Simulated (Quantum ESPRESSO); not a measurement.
# SiC (Moissanite 3C): converging a phonon run, part 3 of 4

Wanted: convergence of the phonon frequencies of SiC (Moissanite 3C).

Quantum ESPRESSO 7.5; DFT LDA, scalar-relativistic, plane waves, PseudoDojo norm-conserving pseudopotentials.

So far. Step 6 (Modes with the sum rule): The rule moves no optical mode by more than 0.1 cm⁻¹. Step 7 (Modes along a direction of q (1 0 0)): The field moves one mode, from 798 to 974 cm⁻¹; the others stay. The relaxed cell has a = 4.326 Å (conventional setting).

### 11. Linear response at Γ, k mesh 6×6×6

It starts from a fresh copy of the ground state of step 10.

File ph.in:

```
phonons
&inputph
   prefix = 'x'
   outdir = './tmp'
   fildyn = 's.dyn'
   tr2_ph = 1.0d-18
   epsil = .true.
/
0.000000000000 0.000000000000 0.000000000000
```

On the command line:

```
$ OMP_NUM_THREADS=1 mpirun -n 4 ph.x -nk 4 -in ph.in > ph.out
```

Log:

```text
[banners, grids, parts of the stress and lines that vanish by symmetry left out]
[banner, memory and clock lines left out]
Program PHONON v.7.5

[...]
Exchange-correlation= PW
                           (   1   4   0   0   0   0   0)
[...]
kinetic-energy cut-off    =      90.0000  Ry
     charge density cut-off    =     360.0000  Ry
     convergence threshold     =      1.0E-18
[...]
Exchange-correlation= PW
                           (   1   4   0   0   0   0   0)
[...]
q = (   0.0000000   0.0000000   0.0000000 )
     25 Sym.Ops. (with q -> -q+G )
     G cutoff =  304.6420  (  15665 G-vectors)     FFT grid: ( 36, 36, 36)
     number of k points=    16
[...]
Mode symmetry, T_d (-43m)  point group:
[...]
Dielectric constant
[...]
End of electric fields calculation
          Dielectric constant in cartesian axis
          (       7.465622888       0.000000000      -0.000000000 )
[...]
Ey  (       -0.00000        2.67290        0.00000 )
      Ez  (       -0.00000        0.00000        2.67290 )
           atom    2  C     Mean Z*:       -2.85810
      Ex  (       -2.85810        0.00000       -0.00000 )
      Ey  (        0.00000       -2.85810       -0.00000 )
      Ez  (       -0.00000       -0.00000       -2.85810 )
          Effective charges Sum: Mean:       -0.18519
[...]
Effective charges (d Force / dE) in cartesian axis with asr applied:
           atom    1  Si    Mean Z*:        2.76550
[...]
atom    2  C     Mean Z*:       -2.76550
[...]
q = (    0.000000000   0.000000000   0.000000000 )
[...]
freq (    1) =      -0.029545 [THz] =      -0.985514 [cm-1]
     freq (    2) =      -0.029545 [THz] =      -0.985514 [cm-1]
     freq (    3) =      -0.029545 [THz] =      -0.985514 [cm-1]
     freq (    4) =      23.938217 [THz] =     798.492975 [cm-1]
     freq (    5) =      23.938217 [THz] =     798.492975 [cm-1]
     freq (    6) =      23.938217 [THz] =     798.492975 [cm-1]
[...]
Mode symmetry, T_d (-43m)  point group:
     freq (   1-   3) =         -1.0  [cm-1]   --> T_2  G_15 P_4   I+R
     freq (   4-   6) =        798.5  [cm-1]   --> T_2  G_15 P_4   I+R
```

Run time: 14 s. Hardware: 4 MPI ranks of Arm Neoverse V2, shared host.

### 12. Ground state, k mesh 8×8×8

File scf.in:

```
&control
   calculation = 'scf'
   prefix = 'x'
   outdir = './tmp'
   pseudo_dir = './pseudo'
   tprnfor = .true.
   tstress = .true.
/
&system
   ibrav = 0
   nat = 2
   ntyp = 2
   ecutwfc = 90.0
   occupations = 'fixed'
   nbnd = 6
/
&electrons
   conv_thr = 1.0d-12
   mixing_beta = 0.7
   electron_maxstep = 100
/
ATOMIC_SPECIES
 Si     28.0850  Si.upf
 C      12.0110  C.upf
CELL_PARAMETERS angstrom
    -2.162766515    0.000000000    2.162766515
     0.000000000    2.162766515    2.162766515
    -2.162766515    2.162766515    0.000000000
ATOMIC_POSITIONS crystal
 Si     0.000000000   0.000000000   0.000000000
 C      0.250000000   0.250000000   0.250000000
K_POINTS automatic
 8 8 8 0 0 0
```

On the command line:

```
$ OMP_NUM_THREADS=1 mpirun -n 4 pw.x -nk 4 -in scf.in > scf.out
```

Log:

```text
[banners, grids, parts of the stress and lines that vanish by symmetry left out]
[banner, memory and clock lines left out]
Program PWSCF v.7.5

[...]
kinetic-energy cutoff     =      90.0000  Ry
     charge density cutoff     =     360.0000  Ry
     scf convergence threshold =      1.0E-12
[...]
Exchange-correlation= SLA  PW   NOGX NOGC
                           (   1   4   0   0   0   0   0)
[...]
24 Sym. Ops. (no inversion) found
[...]
number of k points=    29
[...]
End of self-consistent calculation
[...]
highest occupied, lowest unoccupied level (ev):     9.5362   10.8458
!    total energy              =     -20.63374616 Ry
[...]
convergence has been achieved in  14 iterations
[...]
atom    1 type  1   force =     0.00000000   -0.00000000    0.00000000
     atom    2 type  2   force =     0.00000000   -0.00000000    0.00000000
     Total force =     0.000000     Total SCF correction =     0.000000
[...]
total   stress  (Ry/bohr**3)                   (kbar)     P=        0.14
[...]
XML data file, charge density, pseudopotentials, collected wavefunctions
```

Run time: 3.4 s. Hardware: 4 MPI ranks; 13 s of CPU time.

### 13. Linear response at Γ, k mesh 8×8×8

It starts from a fresh copy of the ground state of step 12.

ph.in is that of step 11.

On the command line:

```
$ OMP_NUM_THREADS=1 mpirun -n 4 ph.x -nk 4 -in ph.in > ph.out
```

Log:

```text
[banners, grids, parts of the stress and lines that vanish by symmetry left out]
[banner, memory and clock lines left out]
Program PHONON v.7.5

[...]
Exchange-correlation= PW
                           (   1   4   0   0   0   0   0)
[...]
kinetic-energy cut-off    =      90.0000  Ry
     charge density cut-off    =     360.0000  Ry
     convergence threshold     =      1.0E-18
[...]
Exchange-correlation= PW
                           (   1   4   0   0   0   0   0)
[...]
q = (   0.0000000   0.0000000   0.0000000 )
     25 Sym.Ops. (with q -> -q+G )
     G cutoff =  304.6420  (  15665 G-vectors)     FFT grid: ( 36, 36, 36)
     number of k points=    29
[...]
Mode symmetry, T_d (-43m)  point group:
[...]
Dielectric constant
[...]
End of electric fields calculation
          Dielectric constant in cartesian axis
          (       7.021030857      -0.000000000       0.000000000 )
[...]
Ey  (        0.00000        2.71222       -0.00000 )
      Ez  (        0.00000        0.00000        2.71222 )
           atom    2  C     Mean Z*:       -2.74882
      Ex  (       -2.74882       -0.00000       -0.00000 )
      Ey  (       -0.00000       -2.74882       -0.00000 )
      Ez  (        0.00000       -0.00000       -2.74882 )
          Effective charges Sum: Mean:       -0.03660
[...]
Effective charges (d Force / dE) in cartesian axis with asr applied:
           atom    1  Si    Mean Z*:        2.73052
[...]
atom    2  C     Mean Z*:       -2.73052
[...]
q = (    0.000000000   0.000000000   0.000000000 )
[...]
freq (    1) =      -0.022307 [THz] =      -0.744091 [cm-1]
     freq (    2) =      -0.022307 [THz] =      -0.744091 [cm-1]
     freq (    3) =      -0.022307 [THz] =      -0.744091 [cm-1]
     freq (    4) =      23.928348 [THz] =     798.163759 [cm-1]
     freq (    5) =      23.928348 [THz] =     798.163759 [cm-1]
     freq (    6) =      23.928348 [THz] =     798.163759 [cm-1]
[...]
Mode symmetry, T_d (-43m)  point group:
     freq (   1-   3) =         -0.7  [cm-1]   --> T_2  G_15 P_4   I+R
     freq (   4-   6) =        798.2  [cm-1]   --> T_2  G_15 P_4   I+R
```

Elapsed: 26 s, on 4 MPI ranks.

### 14. Ground state, k mesh 10×10×10

scf.in: that of step 12 with these lines changed.

```diff
@@ -32,2 +32,2 @@
 K_POINTS automatic
- 8 8 8 0 0 0
+ 10 10 10 0 0 0
```

On the command line:

```
$ OMP_NUM_THREADS=1 mpirun -n 4 pw.x -nk 4 -in scf.in > scf.out
```

Log:

```text
[banners, grids, parts of the stress and lines that vanish by symmetry left out]
[banner, memory and clock lines left out]
Program PWSCF v.7.5

[...]
kinetic-energy cutoff     =      90.0000  Ry
     charge density cutoff     =     360.0000  Ry
     scf convergence threshold =      1.0E-12
[...]
Exchange-correlation= SLA  PW   NOGX NOGC
                           (   1   4   0   0   0   0   0)
[...]
24 Sym. Ops. (no inversion) found
[...]
number of k points=    47
[...]
End of self-consistent calculation
[...]
highest occupied, lowest unoccupied level (ev):     9.5352   10.8458
!    total energy              =     -20.63382593 Ry
[...]
convergence has been achieved in  15 iterations
[...]
atom    1 type  1   force =     0.00000000   -0.00000000    0.00000000
     atom    2 type  2   force =    -0.00000000    0.00000000   -0.00000000
     Total force =     0.000000     Total SCF correction =     0.000000
[...]
total   stress  (Ry/bohr**3)                   (kbar)     P=        0.08
[...]
XML data file, charge density, pseudopotentials, collected wavefunctions
```

Wall time 4.8 s (4 MPI ranks); 19 s of CPU time.

### 15. Linear response at Γ, k mesh 10×10×10

It starts from a fresh copy of the ground state of step 14.

ph.in is that of step 13.

On the command line:

```
$ OMP_NUM_THREADS=1 mpirun -n 4 ph.x -nk 4 -in ph.in > ph.out
```

Log:

```text
[banners, grids, parts of the stress and lines that vanish by symmetry left out]
[banner, memory and clock lines left out]
Program PHONON v.7.5

[...]
Exchange-correlation= PW
                           (   1   4   0   0   0   0   0)
[...]
kinetic-energy cut-off    =      90.0000  Ry
     charge density cut-off    =     360.0000  Ry
     convergence threshold     =      1.0E-18
[...]
Exchange-correlation= PW
                           (   1   4   0   0   0   0   0)
[...]
q = (   0.0000000   0.0000000   0.0000000 )
     25 Sym.Ops. (with q -> -q+G )
     G cutoff =  304.6420  (  15665 G-vectors)     FFT grid: ( 36, 36, 36)
     number of k points=    47
[...]
Mode symmetry, T_d (-43m)  point group:
[...]
Dielectric constant
[...]
End of electric fields calculation
          Dielectric constant in cartesian axis
          (       6.907658455      -0.000000000       0.000000000 )
[...]
Ey  (       -0.00000        2.72027        0.00000 )
      Ez  (       -0.00000        0.00000        2.72027 )
           atom    2  C     Mean Z*:       -2.72769
      Ex  (       -2.72769       -0.00000        0.00000 )
      Ey  (       -0.00000       -2.72769       -0.00000 )
      Ez  (        0.00000       -0.00000       -2.72769 )
          Effective charges Sum: Mean:       -0.00742
[...]
Effective charges (d Force / dE) in cartesian axis with asr applied:
           atom    1  Si    Mean Z*:        2.72398
[...]
atom    2  C     Mean Z*:       -2.72398
[...]
q = (    0.000000000   0.000000000   0.000000000 )
[...]
freq (    1) =       0.027776 [THz] =       0.926505 [cm-1]
     freq (    2) =       0.027776 [THz] =       0.926505 [cm-1]
     freq (    3) =       0.027776 [THz] =       0.926505 [cm-1]
     freq (    4) =      23.926789 [THz] =     798.111761 [cm-1]
     freq (    5) =      23.926789 [THz] =     798.111761 [cm-1]
     freq (    6) =      23.926789 [THz] =     798.111761 [cm-1]
[...]
Mode symmetry, T_d (-43m)  point group:
     freq (   1-   3) =          0.9  [cm-1]   --> T_2  G_15 P_4   I+R
     freq (   4-   6) =        798.1  [cm-1]   --> T_2  G_15 P_4   I+R
```

Run time: 40 s. Hardware: 4 MPI ranks; 2.6 min of CPU time.

### 16. Linear response at Γ, k mesh 12×12×12

It starts from a fresh copy of the ground state of step 4.

ph.in is that of step 15.

Log:

```text
[banners, grids, parts of the stress and lines that vanish by symmetry left out]
[banner, memory and clock lines left out]
Program PHONON v.7.5

[...]
Exchange-correlation= PW
                           (   1   4   0   0   0   0   0)
[...]
kinetic-energy cut-off    =      90.0000  Ry
     charge density cut-off    =     360.0000  Ry
     convergence threshold     =      1.0E-18
[...]
Exchange-correlation= PW
                           (   1   4   0   0   0   0   0)
[...]
q = (   0.0000000   0.0000000   0.0000000 )
     25 Sym.Ops. (with q -> -q+G )
     G cutoff =  304.6420  (  15665 G-vectors)     FFT grid: ( 36, 36, 36)
     number of k points=    72
[...]
Mode symmetry, T_d (-43m)  point group:
[...]
Dielectric constant
[...]
End of electric fields calculation
          Dielectric constant in cartesian axis
          (       6.878850855      -0.000000000      -0.000000000 )
[...]
Ey  (        0.00000        2.72195       -0.00000 )
      Ez  (        0.00000       -0.00000        2.72195 )
           atom    2  C     Mean Z*:       -2.72347
      Ex  (       -2.72347        0.00000       -0.00000 )
      Ey  (        0.00000       -2.72347       -0.00000 )
      Ez  (       -0.00000       -0.00000       -2.72347 )
          Effective charges Sum: Mean:       -0.00151
[...]
Effective charges (d Force / dE) in cartesian axis with asr applied:
           atom    1  Si    Mean Z*:        2.72271
[...]
atom    2  C     Mean Z*:       -2.72271
[...]
q = (    0.000000000   0.000000000   0.000000000 )
[...]
freq (    1) =      -0.028412 [THz] =      -0.947737 [cm-1]
     freq (    2) =      -0.028412 [THz] =      -0.947737 [cm-1]
     freq (    3) =      -0.028412 [THz] =      -0.947737 [cm-1]
     freq (    4) =      23.926420 [THz] =     798.099477 [cm-1]
     freq (    5) =      23.926420 [THz] =     798.099477 [cm-1]
     freq (    6) =      23.926420 [THz] =     798.099477 [cm-1]
[...]
Mode symmetry, T_d (-43m)  point group:
     freq (   1-   3) =         -0.9  [cm-1]   --> T_2  G_15 P_4   I+R
     freq (   4-   6) =        798.1  [cm-1]   --> T_2  G_15 P_4   I+R
```

The job ended after 57 s (4 MPI ranks; 3.8 min of CPU time).

The highest optical mode without the LO-TO term lies at 798.1 cm⁻¹, -0.0 from the run before.

### 17. Ground state, k mesh 14×14×14

scf.in: that of step 14 with these lines changed.

```diff
@@ -32,2 +32,2 @@
 K_POINTS automatic
- 10 10 10 0 0 0
+ 14 14 14 0 0 0
```

On the command line:

```
$ OMP_NUM_THREADS=1 mpirun -n 4 pw.x -nk 4 -in scf.in > scf.out
```

Log:

```text
[banners, grids, parts of the stress and lines that vanish by symmetry left out]
[banner, memory and clock lines left out]
Program PWSCF v.7.5

[...]
kinetic-energy cutoff     =      90.0000  Ry
     charge density cutoff     =     360.0000  Ry
     scf convergence threshold =      1.0E-12
[...]
Exchange-correlation= SLA  PW   NOGX NOGC
                           (   1   4   0   0   0   0   0)
[...]
24 Sym. Ops. (no inversion) found
[...]
number of k points=   104
[...]
c_bands:  1 eigenvalues not converged
[...]
End of self-consistent calculation
[...]
highest occupied, lowest unoccupied level (ev):     9.5350   10.8458
!    total energy              =     -20.63383777 Ry
[...]
convergence has been achieved in  20 iterations
[...]
atom    1 type  1   force =    -0.00000000    0.00000000    0.00000000
     atom    2 type  2   force =    -0.00000000   -0.00000000    0.00000000
     Total force =     0.000000     Total SCF correction =     0.000000
[...]
total   stress  (Ry/bohr**3)                   (kbar)     P=        0.06
[...]
XML data file, charge density, pseudopotentials, collected wavefunctions
```

Wall time 12 s (4 MPI ranks); 47 s of CPU time.

### 18. Linear response at Γ, k mesh 14×14×14

It starts from a fresh copy of the ground state of step 17.

ph.in is that of step 16.

On the command line:

```
$ OMP_NUM_THREADS=1 mpirun -n 4 ph.x -nk 4 -in ph.in > ph.out
```

Log:

```text
[banners, grids, parts of the stress and lines that vanish by symmetry left out]
[banner, memory and clock lines left out]
Program PHONON v.7.5

[...]
Exchange-correlation= PW
                           (   1   4   0   0   0   0   0)
[...]
kinetic-energy cut-off    =      90.0000  Ry
     charge density cut-off    =     360.0000  Ry
     convergence threshold     =      1.0E-18
[...]
Exchange-correlation= PW
                           (   1   4   0   0   0   0   0)
[...]
q = (   0.0000000   0.0000000   0.0000000 )
     25 Sym.Ops. (with q -> -q+G )
     G cutoff =  304.6420  (  15665 G-vectors)     FFT grid: ( 36, 36, 36)
     number of k points=   104
[...]
Mode symmetry, T_d (-43m)  point group:
[...]
Dielectric constant
[...]
End of electric fields calculation
          Dielectric constant in cartesian axis
          (       6.871548984       0.000000000       0.000000000 )
[...]
Ey  (        0.00000        2.72231       -0.00000 )
      Ez  (       -0.00000       -0.00000        2.72231 )
           atom    2  C     Mean Z*:       -2.72260
      Ex  (       -2.72260        0.00000       -0.00000 )
      Ey  (        0.00000       -2.72260        0.00000 )
      Ez  (       -0.00000       -0.00000       -2.72260 )
          Effective charges Sum: Mean:       -0.00029
[...]
Effective charges (d Force / dE) in cartesian axis with asr applied:
           atom    1  Si    Mean Z*:        2.72246
[...]
atom    2  C     Mean Z*:       -2.72246
[...]
q = (    0.000000000   0.000000000   0.000000000 )
[...]
freq (    1) =       0.028949 [THz] =       0.965640 [cm-1]
     freq (    2) =       0.028949 [THz] =       0.965640 [cm-1]
     freq (    3) =       0.028949 [THz] =       0.965640 [cm-1]
     freq (    4) =      23.926451 [THz] =     798.100509 [cm-1]
     freq (    5) =      23.926451 [THz] =     798.100509 [cm-1]
     freq (    6) =      23.926451 [THz] =     798.100509 [cm-1]
[...]
Mode symmetry, T_d (-43m)  point group:
     freq (   1-   3) =          1.0  [cm-1]   --> T_2  G_15 P_4   I+R
     freq (   4-   6) =        798.1  [cm-1]   --> T_2  G_15 P_4   I+R
```

The job ended after 82 s (4 MPI ranks).

The highest optical mode without the LO-TO term lies at 798.1 cm⁻¹, +0.0 from the run before.

### 19. Self-consistent run for the response, k mesh 16×16×16

scf.in: that of step 17 with these lines changed.

```diff
@@ -32,2 +32,2 @@
 K_POINTS automatic
- 14 14 14 0 0 0
+ 16 16 16 0 0 0
```

On the command line:

```
$ OMP_NUM_THREADS=1 mpirun -n 4 pw.x -nk 4 -in scf.in > scf.out
```

Log:

```text
[banners, grids, parts of the stress and lines that vanish by symmetry left out]
[banner, memory and clock lines left out]
Program PWSCF v.7.5

[...]
kinetic-energy cutoff     =      90.0000  Ry
     charge density cutoff     =     360.0000  Ry
     scf convergence threshold =      1.0E-12
[...]
Exchange-correlation= SLA  PW   NOGX NOGC
                           (   1   4   0   0   0   0   0)
[...]
24 Sym. Ops. (no inversion) found
[...]
number of k points=   145
[...]
c_bands:  1 eigenvalues not converged
     c_bands:  1 eigenvalues not converged
[...]
End of self-consistent calculation
[...]
highest occupied, lowest unoccupied level (ev):     9.5350   10.8458
!    total energy              =     -20.63383801 Ry
[...]
convergence has been achieved in  17 iterations
[...]
atom    1 type  1   force =    -0.00000000   -0.00000000   -0.00000000
     atom    2 type  2   force =     0.00000000    0.00000000    0.00000000
     Total force =     0.000000     Total SCF correction =     0.000000
[...]
total   stress  (Ry/bohr**3)                   (kbar)     P=        0.06
[...]
XML data file, charge density, pseudopotentials, collected wavefunctions
```

Run time: 14 s. Hardware: 4 MPI ranks; 55 s of CPU time.

[end of part 3 of 4]

[Host names and launcher messages were left out of these logs when they were recorded.]

[Logs are printed without paths, hosts, clocks, repeated set-up lines and the standing remarks that a program may print on its own settings, such as how far it seeks lower states.]

[Hosts, paths, dates, database ids (printed as entryN), source tags and the programs' standing remarks are cut or masked in the printed files.]
